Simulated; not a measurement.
## ZrTiO4 (P2_12_12): the dielectric response by several routes

Wanted: ε∞ of ZrTiO4 (P2_12_12) from perturbation theory, a sum over states and the RPA step of G0W0, with cost.

Method: linear response on LDA, plane waves, PAW.

Report form: the programs' logs are mostly left out.

## 1. The structure

The structure is orthorhombic, space group P2_12_12 (No. 18). Conventional cell: a = 4.743 Å, b = 5.104 Å, c = 5.651 Å, α = 90.00°, β = 90.00°, γ = 90.00°. Nearest to Zr lie 6 O at 2.03 to 2.21 Å. Nearest to Ti lie 6 O at 1.90 to 2.06 Å. Nearest to O lie 2 Ti at 1.90 to 2.02 Å and 1 Zr at 2.21 Å. Nearest to O lie 2 Zr at 2.03 to 2.06 Å and 1 Ti at 2.06 Å. Farther neighbours and most contacts between anions are not listed.

The cell and positions are those that the Materials Project relaxed with its own functionals (PBE, PBE+U or r2SCAN), kept fixed.

## 2. Response to a homogeneous field

ε∞ sets how strongly the crystal screens. Perturbation theory gives it with local fields and without a sum over empty bands.

This step: dielectric response by perturbation theory, LDA, plane waves, PAW; PAW set soft_1.

Contents of input.yaml:

```yaml
crystal:
  lattice:
    - [4.74274337, 0.0, 0.0]
    - [0.0, 5.10380047, 0.0]
    - [0.0, 0.0, 5.65073233]
  atoms:
    - { symbol: Zr, position: [0.0, 0.5, 0.42203222] }
    - { symbol: Zr, position: [0.5, 0.0, 0.57796778] }
    - { symbol: Ti, position: [0.0, 0.0, 0.07107427] }
    - { symbol: Ti, position: [0.5, 0.5, 0.92892573] }
    - { symbol: O, position: [0.73671485, 0.17688986, 0.87517424] }
    - { symbol: O, position: [0.76328515, 0.67688986, 0.12482576] }
    - { symbol: O, position: [0.23671485, 0.32311014, 0.12482576] }
    - { symbol: O, position: [0.26328515, 0.82311014, 0.87517424] }
    - { symbol: O, position: [0.28320287, 0.33981253, 0.64871139] }
    - { symbol: O, position: [0.21679713, 0.83981253, 0.35128861] }
    - { symbol: O, position: [0.78320287, 0.16018747, 0.35128861] }
    - { symbol: O, position: [0.71679713, 0.66018747, 0.64871139] }
kpoints:
  mp_grid: { grid: [4, 4, 4] }
hamiltonian:
  xc: lda
  pseudopotentials: { kind: paw, paw: { folder: soft_1 }, xc_functional: pbe }
scf:
  occupations: { method: fixed }
dielectric: {}
```

Command:

```console
dft run input.yaml --threads 3 --pin off --max-ram 92160MiB --backend cuda --events-out ev --progress --plain --runs-dir out --devices 1 --max-vram 13GiB
```

The job ended after 73 s (1 × NVIDIA H100 80GB HBM3 (shared by 6 runs) with 3 threads of AMD EPYC 7R13 (Zen 3), shared host; peak memory 2.4 GiB).

This step gave:

| Quantity | Value |
| --- | --- |
| stated error of ε∞ | 0.026 |

One over ε∞ averages 0.16, under the quarter of exact exchange in PBE0, which by this rule of thumb may open the gap too far.

High-frequency dielectric tensor:

```
6.62 0.00 0.00
0.00 6.49 0.00
0.00 0.00 5.83
```

Born effective charge (e), principal values of the symmetric part by kind of site:

```tsv
atom	atoms with these values	low	middle	high	mean
Zr1	2	5.60	5.75	6.06	5.81
Ti3	2	5.17	6.28	6.98	6.14
O5	4	-5.13	-2.69	-1.24	-3.02
O9	4	-4.39	-3.23	-1.24	-2.95
```

In full for O5:

```
-3.31  1.45 -1.37
 1.40 -3.19  0.19
-1.20  0.16 -2.57
```

## 3. Independent-particle spectrum

The independent-particle spectrum shows where the oscillator strength lies, before excitons and local fields.

This step: independent-particle optics on LDA, plane waves, PAW; PAW set soft_1.

input.yaml: that of step 2 with these lines changed.

```diff
@@ -19,3 +19,3 @@
 kpoints:
-  mp_grid: { grid: [4, 4, 4] }
+  mp_grid: { grid: [6, 4, 4] }
 hamiltonian:
@@ -25,2 +25,4 @@
   occupations: { method: fixed }
-dielectric: {}
+  n_extra_bands: 93
+output:
+  optics: { e_range: [0, 25], de: 0.1, sigma: 0.2 }
```

Run time: 89 s. Hardware: 1 × NVIDIA H100 80GB HBM3 (shared by 6 runs) with 3 threads; peak memory 2.9 GiB; 2.6 min of CPU time.

This step gave:

- ε∞ without local fields (xx, yy, zz): 6.879, 6.712, 6.148
- electrons in the f-sum (xx, yy, zz): 65.24, 65.64, 65.28
- bands in the explicit sum (the static value is completed to all bands): 141

The sum gives ε∞ = 6.88, 6.71 and 6.15 without local fields.

Independent particles, no local fields, Gaussian width 0.2 eV. The ε₂ by photon energy; read off at these points:

```tsv
photon energy (eV)	xx	yy	zz
2.00	0	0	0
2.50	0.120	0.0118	0.00324
3.00	3.92	1.38	0.561
3.50	6.24	5.17	3.03
4.00	7.91	8.38	8.20
4.10	8.17	8.72	8.59
4.20	8.32	8.56	8.64
4.50	6.46	7.11	6.99
5.00	6.22	5.72	4.85
5.50	6.98	5.65	5.20
5.70	7.25	5.96	5.56
6.00	6.56	6.84	6.77
6.30	6.26	7.84	7.19
6.50	6.25	7.62	6.51
7.00	5.53	7.25	5.55
7.50	4.86	6.15	4.93
8.00	4.12	4.67	4.34
8.50	3.46	3.52	3.96
9.00	3.10	3.62	3.89
9.50	3.75	4.46	4.00
9.70	4.00	4.84	3.81
10.00	3.96	4.87	3.73
10.50	3.13	4.00	3.90
11.00	2.64	2.72	3.11
11.50	2.27	2.04	1.84
12.00	2.03	1.68	1.79
12.50	1.59	1.56	1.68
13.00	1.65	1.20	1.63
13.50	1.35	1.14	1.29
14.00	1.17	1.12	0.988
14.50	1.12	1.21	0.961
15.00	1.12	1.21	0.971
15.50	1.30	1.54	1.15
16.00	1.20	1.41	1.20
16.50	1.16	1.22	1.24
17.00	1.44	1.25	1.49
17.50	1.48	1.40	1.31
18.00	1.41	1.31	1.24
18.50	1.58	1.54	1.35
19.00	1.63	1.50	1.52
19.50	1.44	1.30	1.74
20.00	1.21	1.45	1.74
20.50	1.36	1.35	1.50
21.00	1.67	1.38	1.58
21.50	1.38	1.26	1.30
22.00	1.28	1.23	1.13
22.50	1.13	1.06	1.01
23.00	0.920	0.969	0.964
23.50	0.740	0.814	0.832
24.00	0.711	0.693	0.784
24.50	0.788	0.708	0.751
25.00	0.716	0.595	0.731
```

Independent particles, no local fields, Gaussian width 0.2 eV. Table of loss function by photon energy; read off at these points:

```tsv
photon energy (eV)	xx	yy	zz
2.00	0	0	0
2.50	0.00126	1.6e-4	5.6e-5
3.00	0.0259	0.0111	0.00660
3.50	0.0472	0.0357	0.0219
4.00	0.0706	0.0579	0.0561
4.50	0.113	0.0971	0.109
5.00	0.101	0.103	0.109
5.50	0.108	0.103	0.107
6.00	0.136	0.0961	0.104
6.50	0.148	0.117	0.142
7.00	0.178	0.131	0.170
7.50	0.202	0.162	0.190
8.00	0.242	0.213	0.223
8.50	0.282	0.281	0.240
9.00	0.305	0.252	0.243
9.50	0.237	0.206	0.242
10.00	0.251	0.205	0.262
10.50	0.318	0.232	0.255
11.00	0.370	0.290	0.298
11.50	0.436	0.416	0.467
12.00	0.493	0.556	0.554
12.50	0.629	0.613	0.596
13.00	0.599	0.833	0.612
13.50	0.739	0.855	0.772
13.60	0.794	0.878	0.848
13.70	0.817	0.871	0.916
13.80	0.801	0.824	0.945
14.00	0.758	0.702	0.894
14.50	0.706	0.652	0.752
15.00	0.585	0.567	0.585
15.50	0.551	0.500	0.494
16.00	0.580	0.614	0.495
16.50	0.492	0.636	0.481
17.00	0.428	0.552	0.457
17.50	0.487	0.526	0.528
18.00	0.497	0.554	0.496
18.50	0.461	0.506	0.454
19.00	0.536	0.581	0.413
19.50	0.616	0.636	0.472
19.90	0.669	0.575	0.494
20.00	0.659	0.582	0.504
20.50	0.530	0.639	0.584
21.00	0.524	0.655	0.588
21.50	0.714	0.729	0.755
22.00	0.748	0.769	0.842
22.50	0.861	0.898	0.882
23.00	1.05	0.962	0.917
23.40	1.16	1.09	0.992
23.50	1.16	1.14	1.01
23.60	1.13	1.18	1.01
23.70	1.08	1.19	0.993
24.00	1.03	1.12	0.918
24.50	0.918	1.04	0.927
25.00	1.06	1.06	0.892
```

Independent particles, no local fields, Gaussian width 0.2 eV. Table of ε₁ by photon energy:

```tsv
photon energy (eV)	xx	yy	zz
0	6.82	6.66	6.09
1	7.07	6.86	6.26
2	8.11	7.66	6.90
3	11.7	11.1	9.20
4	7.03	8.64	8.88
5	4.77	4.75	4.57
6	2.29	4.94	4.38
7	0.735	1.65	1.33
8	-0.0326	-0.315	0.817
9	0.751	1.13	0.942
10	0.302	0.0486	0.571
11	-0.399	-1.41	-0.891
12	-0.0464	-0.451	0.144
13	0.197	-0.0387	0.0837
14	0.420	0.585	0.360
15	0.810	0.820	0.847
16	0.791	0.561	0.993
17	1.14	0.836	1.02
18	0.924	0.804	0.982
19	0.621	0.580	1.17
20	0.612	0.624	0.648
21	0.633	0.445	0.437
22	0.279	0.299	0.250
23	0.177	0.262	0.349
24	0.432	0.371	0.489
25	0.400	0.453	0.534
```

## 4. RPA screening from the G0W0 run

G0W0 replaces the xc potential by the self-energy, built once from these orbitals. Only a window of levels is corrected, while the sums run over the empty bands that the input names. This step takes PAW set soft_1 files.

This step: G0W0 on LDA, plane waves, PAW; PAW set soft_1.

input.yaml: that of step 3 with these lines changed.

```diff
@@ -19,3 +19,3 @@
 kpoints:
-  mp_grid: { grid: [6, 4, 4] }
+  mp_grid: { grid: [4, 4, 4] }
 hamiltonian:
@@ -25,4 +25,7 @@
   occupations: { method: fixed }
-  n_extra_bands: 93
-output:
-  optics: { e_range: [0, 25], de: 0.1, sigma: 0.2 }
+gw:
+  n_empty_bands: 750
+  ecut_chi: 180.0
+  qp_bands: [v4, c4]
+  qp_kpoints: band_edges
+  screening: { model: contour_deformation }
```

Run time: 2.8 min. Hardware: 1 × NVIDIA H100 80GB HBM3 (shared by 6 runs) with 3 threads; peak memory 4.5 GiB.

This step gave:

* bands summed: 798
* RPA ε∞ on this mesh (eigenvalues): 5.678, 6.317, 6.453
* plane waves in the screening matrix: 761
* G0W0 gap on the mesh: 4.426 eV
* k of the valence top: 0, 0, 0
* k of the conduction bottom: 0, 0, 0
* starting gap on the mesh: 2.674 eV
* least direct G0W0 gap on the computed points: 4.426 eV

The gap on the mesh goes from 2.67 eV to 4.43 eV, a correction of +1.75 eV. Between the two edge states, bare exchange in place of the xc potential would open the gap by 13.44 eV, and correlation takes back 11.69 eV.

Mean over the mesh in bins of 0.25 1/Å. The static inverse dielectric function, diagonal by length of q+G:

```tsv
length of q+G (Å⁻¹)	static inverse dielectric function, diagonal
0.31	0.181
0.49	0.211
0.74	0.262
1.25	0.395
1.50	0.462
1.75	0.526
2.00	0.586
2.51	0.689
2.76	0.730
3.01	0.765
3.25	0.794
3.75	0.839
4.01	0.858
4.25	0.874
4.50	0.889
5.00	0.914
5.25	0.925
5.50	0.935
5.75	0.944
6.25	0.959
6.50	0.965
6.75	0.971
```

## 5. The values together

Times are wall times on 1 × NVIDIA H100 80GB HBM3 (shared by 6 runs) with 3 threads of AMD EPYC 7R13 (Zen 3), shared host, good to a factor of about two.

```tsv
method	mesh	ε∞, low	middle	high	mean	time
perturbation theory (local fields and xc kernel)	4×4×4 (response on 64 points)	5.83	6.49	6.62	6.32	73 s
sum over states (no local fields)	6×4×4	6.15	6.71	6.88	6.58	89 s
RPA with local fields, on the GW mesh	4×4×4	5.68	6.32	6.45	6.15	2.8 min
```

## 6. Outcome

```json
{
 "perturbation theory (local fields and xc kernel)": "5.83, 6.49, 6.62",
 "sum over states (no local fields)": "6.15, 6.71, 6.88",
 "RPA with local fields, on the GW mesh": "5.68, 6.32, 6.45"
}
```

**Reading.** Mean Born effective charge: Zr1 5.81, Ti3 6.14, O5 -3.02, O9 -2.95 e. Distinct peaks of the ε₂ (xx) stand at 4.2 and 5.7 eV; the one at 4.2 eV is strongest. The most distinct maxima of the loss function (xx) lie at 13.7, 19.9 and 23.4 eV, the highest at 23.4 eV. The sum without local fields gives 6.58 in the mean against 6.32 by perturbation theory; local fields lower ε∞ and the xc kernel gives part of it back, though the sum also carries the error of its own mesh. The RPA values on the 4×4×4 mesh average 0.97 times those of perturbation theory (means 6.15 and 6.32). Without the xc kernel RPA should lie a little lower, and the mean does, by little. LDA usually puts the gap too low, which tends to raise ε∞. Ions are clamped, so the lattice part of the static constant is not in these numbers.

[Paths, hosts, dates, memory and timing lines, banners, echoed tables and standing remarks are left out of the program output.]

[Logs are printed without paths, hosts, clocks, repeated set-up lines and the standing remarks that a program may print on its own settings, such as how far it seeks lower states.]

[Runs of the session that timed out or met a known fault of the program may be left out.]

[Cells called generated may have been cut or substituted from an entry of the Crystallography Open Database or the Materials Project.]

[Hosts, paths, dates, database ids (printed as entryN), source tags and the programs' standing remarks are cut or masked in the printed files.]
